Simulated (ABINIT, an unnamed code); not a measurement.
# BaS (Fm-3m): Bethe-Salpeter spectra with ABINIT, part 3 of 3

Aim: the absorption spectrum of BaS (Fm-3m) with electron-hole interaction, and what each part of the kernel does.

ABINIT 10.8.3.22 (patched build) and the unnamed code; LDA and many-body steps on it, plane waves. Known limits of the many-body steps: not at the basis limit; no spin-orbit coupling; bindings not settled in the k mesh.

So far. Step 8 (Dielectric constant by perturbation theory): The field response gives a mean ε∞ of 4.97, which the model screening below takes as its input. Step 10 (Empty states on the mesh, 4×4×4 mesh, 22 bands): On this mesh the gap is 2.032 eV.

## 11. Shifted k mesh (4×4×4)

This step: Bethe-Salpeter equation on LDA with a scissors shift, plane waves, norm-conserving pseudopotentials.

run.abi reads:

```
acell 3*1.0 Angstrom
rprim 
  0.000000000000 3.193750000000 3.193750000000
  3.193750000000 0.000000000000 3.193750000000
  3.193750000000 3.193750000000 0.000000000000
ntypat 2
znucl 56 16
natom 2
typat 1 2
xred 
  0.000000000000 0.000000000000 0.000000000000
  0.500000000000 0.500000000000 0.500000000000
pp_dirpath "pseudos"
pseudos "Ba.upf, S.upf"
ecut 21
ngkpt 4 4 4
nshiftk 1
shiftk 0.11 0.21 0.31
kptopt 3
chksymbreak 0
istwfk *1
occopt 1
irdwfk 1
optdriver 99
bs_calctype 1
mbpt_sciss 1.416 eV
bs_loband 6
nband 14
bs_exchange_term 1
bs_coulomb_term 21
bs_coupling 0
bs_algorithm 2
bs_freq_mesh 0 10 0.1 eV
zcut 0.15 eV
ecuteps 3
ecutwfn 12
inclvkb 2
mdf_epsinf 4.97
irdden 1
bs_haydock_niter 300
bs_haydock_tol -0.02 0
indata_prefix "in"
outdata_prefix "out"
tmpdata_prefix "tmp"
```

The run is started by

```console
> abinit run.abi > log
```

Numbers of over 12 decimals in the logs are rounded to 6 here.

Output:

```text
.Version 10.8.3.22 of ABINIT. v10.8.2 released Aug 2026.

 Symmetries : space group Fm -3 m (#225); Bravais cF (face-center cubic)
[... echo of the input left out ...]
== DATASET  1 ==================================================================
-   mpi_nproc: 1, omp_nthreads: -1 (-1 if OMP is not activated)

--- !DatasetInfo
iteration_state: {dtset: 1, }
dimensions: {natom: 2, nkpt: 64, mband: 14, nsppol: 1, nspinor: 1, nspden: 1, mpw: 885, }
cutoff_energies: {ecut:  12.0, pawecutdg:  -1.0, }
[...]
0.1000   4.9764   0.0068   4.0585   0.0025   4.4866   0.0039
   0.2000   4.9832   0.0138   4.0610   0.0050   4.4905   0.0079
[...]
0.8000   5.1285   0.0630   4.1124   0.0211   4.5713   0.0336
   0.9000   5.1735   0.0739   4.1275   0.0241   4.5952   0.0386

== END DATASET(S) ==============================================================
================================================================================

 -outvars: echo values of variables after computation  --------
           etotal      0.0000000000E+00
            nband          14
             nkpt          64
          spgroup         225
 [... the other variables as echoed above ...]

 Calculation completed.
```

This step gave:

```
direct gap of the transition levels : 3.575 eV
transitions in the window           : 1152
Coulomb term of one mesh cell       : 0.5111 eV
```

Mean over the three Cartesian directions of q; broadening 0.15 eV; transition window only. Limits: finite bands, cutoff and mesh; no spin-orbit coupling; exciton not shown settled in the k mesh. Table of ε₂ by photon energy; read off at these points:

```tsv
photon energy (eV)	BSE	no electron-hole interaction	Kohn-Sham, no shift
0.00	0	0	0
0.30	0.0118	0.00753	0.0207
0.50	0.0199	0.0127	0.0357
0.80	0.0334	0.0210	0.0624
1.10	0.0491	0.0303	0.0997
1.40	0.0689	0.0411	0.162
1.60	0.0857	0.0497	0.241
1.90	0.121	0.0655	0.584
2.20	0.178	0.0872	2.23
2.40	0.246	0.107	1.95
2.70	0.490	0.154	1.65
3.00	1.81	0.250	2.76
3.20	3.12	0.404	2.93
3.50	1.97	1.46	3.54
3.80	2.65	2.04	3.13
4.10	3.49	1.67	3.37
4.30	3.69	2.11	4.06
4.40	4.58	2.68	4.55
4.60	3.96	3.02	4.53
4.90	3.42	3.47	6.64
5.10	4.39	3.30	5.71
5.40	5.58	3.04	5.77
5.70	7.97	3.97	7.17
5.90	7.06	4.44	6.26
6.20	5.56	5.93	7.23
6.50	8.09	5.86	7.26
6.60	8.17	5.17	6.96
6.80	6.58	5.69	6.28
7.00	6.63	7.11	4.84
7.30	5.76	6.26	6.09
7.60	4.61	7.22	5.00
7.80	4.07	7.33	3.91
8.10	4.37	6.68	3.35
8.30	5.58	5.81	2.85
8.40	4.94	4.96	2.44
8.60	3.11	5.03	2.03
8.90	2.66	6.30	1.74
9.20	2.31	3.92	1.71
9.50	1.69	3.45	1.15
9.70	1.58	2.89	0.949
10.00	1.69	2.03	0.576
```

## 12. Empty states on the mesh, 6×6×6 mesh, 22 bands

This step: DFT, LDA, plane waves, norm-conserving pseudopotentials.

run.abi reads:

```
acell 3*1.0 Angstrom
rprim 
  0.000000000000 3.193750000000 3.193750000000
  3.193750000000 0.000000000000 3.193750000000
  3.193750000000 3.193750000000 0.000000000000
ntypat 2
znucl 56 16
natom 2
typat 1 2
xred 
  0.000000000000 0.000000000000 0.000000000000
  0.500000000000 0.500000000000 0.500000000000
pp_dirpath "pseudos"
pseudos "Ba.upf, S.upf"
ecut 21
ngkpt 6 6 6
nshiftk 1
shiftk 0.11 0.21 0.31
kptopt 3
chksymbreak 0
iscf -2
irdden 1
istwfk *1
nband 22
nbdbuf 4
tolwfr 1e-09
nstep 60
prtvol 0
indata_prefix "in"
outdata_prefix "out"
tmpdata_prefix "tmp"
```

The run is started by

```console
> abinit run.abi > log
```

Output:

```text
.Version 10.8.3.22 of ABINIT. v10.8.2 released Aug 2026.

 Symmetries : space group Fm -3 m (#225); Bravais cF (face-center cubic)
[... echo of the input left out ...]
== DATASET  1 ==================================================================
-   mpi_nproc: 1, omp_nthreads: -1 (-1 if OMP is not activated)

--- !DatasetInfo
iteration_state: {dtset: 1, }
dimensions: {natom: 2, nkpt: 216, mband: 22, nsppol: 1, nspinor: 1, nspden: 1, mpw: 2040, }
cutoff_energies: {ecut:  21.0, pawecutdg:  -1.0, }
[...]
-0.83000   -0.28012   -0.27832   -0.27824   -0.24826    0.12532    0.12755    0.12814
   0.25349    0.26520    0.26748    0.26817    0.30331    0.30576    0.43566    0.66067
   0.66237    0.66966    0.73009    0.73993    0.74271    0.78721
 prteigrs : prtvol=0 or 1, do not print more k-points.

== END DATASET(S) ==============================================================
================================================================================

 -outvars: echo values of variables after computation  --------
            nband          22
             nkpt         216
          spgroup         225
 [... the other variables as echoed above ...]

 Calculation completed.
```

Numbers from this step:

- gap: 1.986 eV
- k of the valence top: 0.0183, 0.035, 0.0517
- k of the conduction bottom: 0.0183, -0.465, -0.4483
- least direct gap: 2.115 eV
- k points computed: 216
- lowest point of the top converged band, above the valence top: 11.71 eV

On this mesh the gap is 1.986 eV.

## 13. Denser, shifted k mesh (6×6×6)

This step: Bethe-Salpeter equation on LDA with a scissors shift, plane waves, norm-conserving pseudopotentials.

run.abi, as its differences from that of step 12:

```diff
@@ -20,10 +20,23 @@
 chksymbreak 0
-iscf -2
+istwfk *1
+occopt 1
+irdwfk 1
+optdriver 99
+bs_calctype 1
+mbpt_sciss 1.416 eV
+bs_loband 6
+nband 14
+bs_exchange_term 1
+bs_coulomb_term 21
+bs_coupling 0
+bs_algorithm 2
+bs_freq_mesh 0 10 0.1 eV
+zcut 0.15 eV
+ecuteps 3
+ecutwfn 12
+inclvkb 2
+mdf_epsinf 4.97
 irdden 1
-istwfk *1
-nband 22
-nbdbuf 4
-tolwfr 1e-09
-nstep 60
-prtvol 0
+bs_haydock_niter 300
+bs_haydock_tol -0.02 0
 indata_prefix "in"
```

The run is started by

```console
> abinit run.abi > log
```

Output:

```text
.Version 10.8.3.22 of ABINIT. v10.8.2 released Aug 2026.

 Symmetries : space group Fm -3 m (#225); Bravais cF (face-center cubic)
[... echo of the input left out ...]
== DATASET  1 ==================================================================
-   mpi_nproc: 1, omp_nthreads: -1 (-1 if OMP is not activated)

--- !DatasetInfo
iteration_state: {dtset: 1, }
dimensions: {natom: 2, nkpt: 216, mband: 14, nsppol: 1, nspinor: 1, nspden: 1, mpw: 895, }
cutoff_energies: {ecut:  12.0, pawecutdg:  -1.0, }
[...]
0.1000   4.8527   0.0061   3.9811   0.0024   4.3894   0.0036
   0.2000   4.8588   0.0124   3.9835   0.0047   4.3930   0.0072
[...]
0.8000   4.9886   0.0558   4.0315   0.0197   4.4670   0.0307
   0.9000   5.0283   0.0651   4.0455   0.0225   4.4888   0.0351

== END DATASET(S) ==============================================================
================================================================================

 -outvars: echo values of variables after computation  --------
           etotal      0.0000000000E+00
            nband          14
             nkpt         216
          spgroup         225
 [... the other variables as echoed above ...]

 Calculation completed.
```

Numbers from this step:

```yaml
direct_gap_of_the_transition_levels: 3.531 eV
transitions_in_the_window: 3888
coulomb_term_of_one_mesh_cell: 0.3407 eV
```

## 14. First band above the last

run.abi, as its differences from that of step 13:

```diff
@@ -15,6 +15,6 @@
 ecut 21
-ngkpt 6 6 6
+ngkpt 4 4 4
 nshiftk 1
-shiftk 0.11 0.21 0.31
-kptopt 3
+shiftk 0 0 0
+kptopt 1
 chksymbreak 0
@@ -26,17 +26,14 @@
 mbpt_sciss 1.416 eV
-bs_loband 6
-nband 14
+bs_loband 11
+nband 11
 bs_exchange_term 1
-bs_coulomb_term 21
+bs_coulomb_term 11
 bs_coupling 0
-bs_algorithm 2
-bs_freq_mesh 0 10 0.1 eV
+bs_algorithm 1
+bs_freq_mesh 0 6 0.05 eV
 zcut 0.15 eV
-ecuteps 3
+ecuteps 3.6
 ecutwfn 12
 inclvkb 2
-mdf_epsinf 4.97
-irdden 1
-bs_haydock_niter 300
-bs_haydock_tol -0.02 0
+irdscr 1
 indata_prefix "in"
```

The run is started by

```console
> abinit run.abi > log
```

Output:

```text
.Version 10.8.3.22 of ABINIT. v10.8.2 released Aug 2026.

 Symmetries : space group Fm -3 m (#225); Bravais cF (face-center cubic)
================================================================================
 Values of the parameters that define the memory need of the present run
     intxc =       0    ionmov =       0      iscf =       7    lmnmax =       6
     lnmax =       6     mgfft =      30  mpssoang =       3    mqgrid =    3001
     natom =       2  nloc_mem =       1    nspden =       1   nspinor =       1
    nsppol =       1      nsym =      48    n1xccc =    2501    ntypat =       2
    occopt =       1   xclevel =       1
-    mband =          11        mffmem =           1         mkmem =           8
       mpw =         893          nfft =       27000          nkpt =           8
================================================================================
  Rough estimation (10% accuracy) of disk space for files :
================================================================================

--------------------------------------------------------------------------------
------------- Echo of variables that govern the present computation ------------
--------------------------------------------------------------------------------
 -outvars: echo values of preprocessed input variables --------
            acell      1.8897261259E+00  1.8897261259E+00  1.8897261259E+00 Bohr

     bs_algorithm           1
     bs_freq_mesh      0.00000000E+00  2.20495933E-01  1.83746611E-03 Hartree
        bs_loband          11
      chksymbreak           0
             ecut      1.20000000E+01 Hartree
          ecuteps      3.60000000E+00 Hartree
          ecutwfn      1.20000000E+01 Hartree
-          fftalg         112
           irdscr           1
[...]
8)    -2.50000000E-01  5.00000000E-01  2.50000000E-01       0.09375

 Together with 48 symmetry operations and time-reversal symmetry
 yields    64 points in the full Brillouin Zone.

 vcoul_init : cutoff-mode = AUXILIARY_FUNCTION
 q-points for optical limit:   1
     1)      0.000010    0.000020    0.000030
 setmesh: FFT mesh size selected  =    24x   24x   24
          total number of points  =        13824

 ==== Fundamental parameters for the solution of the Bethe-Salpeter equation: ====
 Algorithm: Direct diagonalization.
 Dimension of the v, W matrices,  npweps  = 137
 Cutoff for the wavefunctions,    npwwfn  = 893
 Number of k-points in the IBZ,   nkibz   = 8
 Highest empty band included,     nband   = 11
 === Spin UP ===
 Number of resonant transitions          0
 Lowest occupied state                   11
 Highest occupied state                  8
 Lowest unoccupied state                 9
 Highest unoccupied state                11
 Minimum frequency [eV]           Emin    =   0.00
 Maximum frequency [eV]           Emax    =   6.00
 Frequency step [eV]              dE      =   0.05
 Lorentzian broadening [eV]       eta     =   0.15
 RPA L0 with KS energies and KS wavefunctions
 Scissors operator energy [eV] =          1.42
 Local fields effects (v term) included
 Excitonic effects (W term) included
 Full W_GG' included
 W is read from an external SCR file
 Resonant-only calculation (Hermitian case)

 Calculating epsilon_Macro(q-->0,w), along the following directions:
 q = (  1.109147  0.000000  0.000000) [r.l.u.]
 q = (  0.000000  1.109147  0.000000) [r.l.u.]
 q = (  0.000000  0.000000  1.109147) [r.l.u.]
 q = (  0.000000  0.960550  0.960550) [r.l.u.]
 q = (  0.960550  0.000000  0.960550) [r.l.u.]
 q = (  0.960550  0.960550  0.000000) [r.l.u.]
 Number of electrons calculated from density =   15.9974; Expected =   16.0000
 average of density, n =  0.036385
 r_s =    1.8721
 omega_plasma =   18.3999 [eV]

. Writing resonant excitonic Hamiltonian on file out_BSR; file size=   0.00 [Gb].

--- !ERROR
message: |
    Wrong number of transitions: my_hsize= 0

--- from the log ---
Wrong number of transitions: my_hsize= 0
```

The run stopped with an error.

The program's words: Wrong number of transitions: my_hsize= 0

The fault put into this input: a window without a filled band.

## 15. The runs together

```tsv
run	mesh	transitions	broadening (eV)	direct gap (eV)	lowest state (eV)	binding (eV)	mesh cell's term (eV)	tallest peak (eV)	height
triplet (no exchange term)	4×4×4	1152	0.15	3.495	2.977	0.518	0.498	-	-
beyond Tamm-Dancoff	4×4×4	1152	0.15	3.495	3.000	0.495	0.498	5.45	10.7
RPA with local fields (no direct term)	4×4×4	1152	0.15	3.495	-	-	-	6.10	7.35
model screening	4×4×4	1152	0.15	3.495	-	-	0.511	5.50	10.5
shifted k mesh (4×4×4)	4×4×4	1152	0.15	3.575	-	-	0.511	6.60	8.17
denser, shifted k mesh (6×6×6)	6×6×6	3888	0.15	3.531	-	-	0.341	6.10	8.32
```

## 16. Outcome

```
triplet (no exchange term)             : lowest state 2.977 eV (not settled in the k mesh)
beyond Tamm-Dancoff                    : lowest state 3.000 eV (not settled in the k mesh)
RPA with local fields (no direct term) : tallest peak 6.1 eV
model screening                        : tallest peak 5.5 eV
shifted k mesh (4×4×4)                 : tallest peak 6.6 eV
denser, shifted k mesh (6×6×6)         : tallest peak 6.1 eV
```

In words: On the 4×4×4 mesh the lowest exciton lies at 2.977 eV, 0.518 eV below the direct gap; one cell of the mesh carries a screened Coulomb term of 0.50 eV, so this binding is not shown settled. Beyond Tamm-Dancoff, against «triplet (no exchange term)»: the lowest state moves by +0.023 eV (keys changed: bs_exchange_term and bs_coupling). Shifted k mesh (4×4×4), against «model screening (4×4×4)»: the tallest peak goes from 5.50 eV to 6.60 eV (keys changed: shiftk, kptopt, bs_freq_mesh and ecuteps). Denser, shifted k mesh (6×6×6), against «shifted k mesh (4×4×4)»: the tallest peak goes from 6.60 eV to 6.10 eV (keys changed: ngkpt). For «beyond Tamm-Dancoff» the program prints the energy to 0.01 eV alone, so further digits and smaller shifts mean nothing. A rigid shift treats all transitions alike. In the G0W0 table the openings from the upper filled bands to the empty bands at the same k run from +1.38 to +1.79 eV (median +1.66), where the shift is +1.42 eV, so peaks stand off by such differences. Lines within a few meV of each other can be one level split by numerical noise, or distinct levels. Screening is static and electronic alone, and only transitions inside the band window count. The many-body steps are scalar-relativistic: spin-orbit coupling is not in them.

[Paths, hosts, dates, memory and timing lines, banners, echoed tables and standing remarks are left out of the program output.]

[Logs are printed without paths, hosts, clocks, repeated set-up lines and the standing remarks that a program may print on its own settings, such as how far it seeks lower states.]

[Runs of the session that timed out or met a known fault of the program may be left out.]

[Hosts, paths, dates, database ids (printed as entryN), source tags and the programs' standing remarks are cut or masked in the printed files.]

[G0W0 gaps are taken among the corrected bands and points alone; a level outside them can change the order at an edge.]

[Where the unnamed code stands beside ABINIT at settings called matched, ABINIT's density can come from a denser mesh and the files from another edition; pairs whose starting gaps differed by over 0.03 eV were left out, so agreement reads better than it is.]
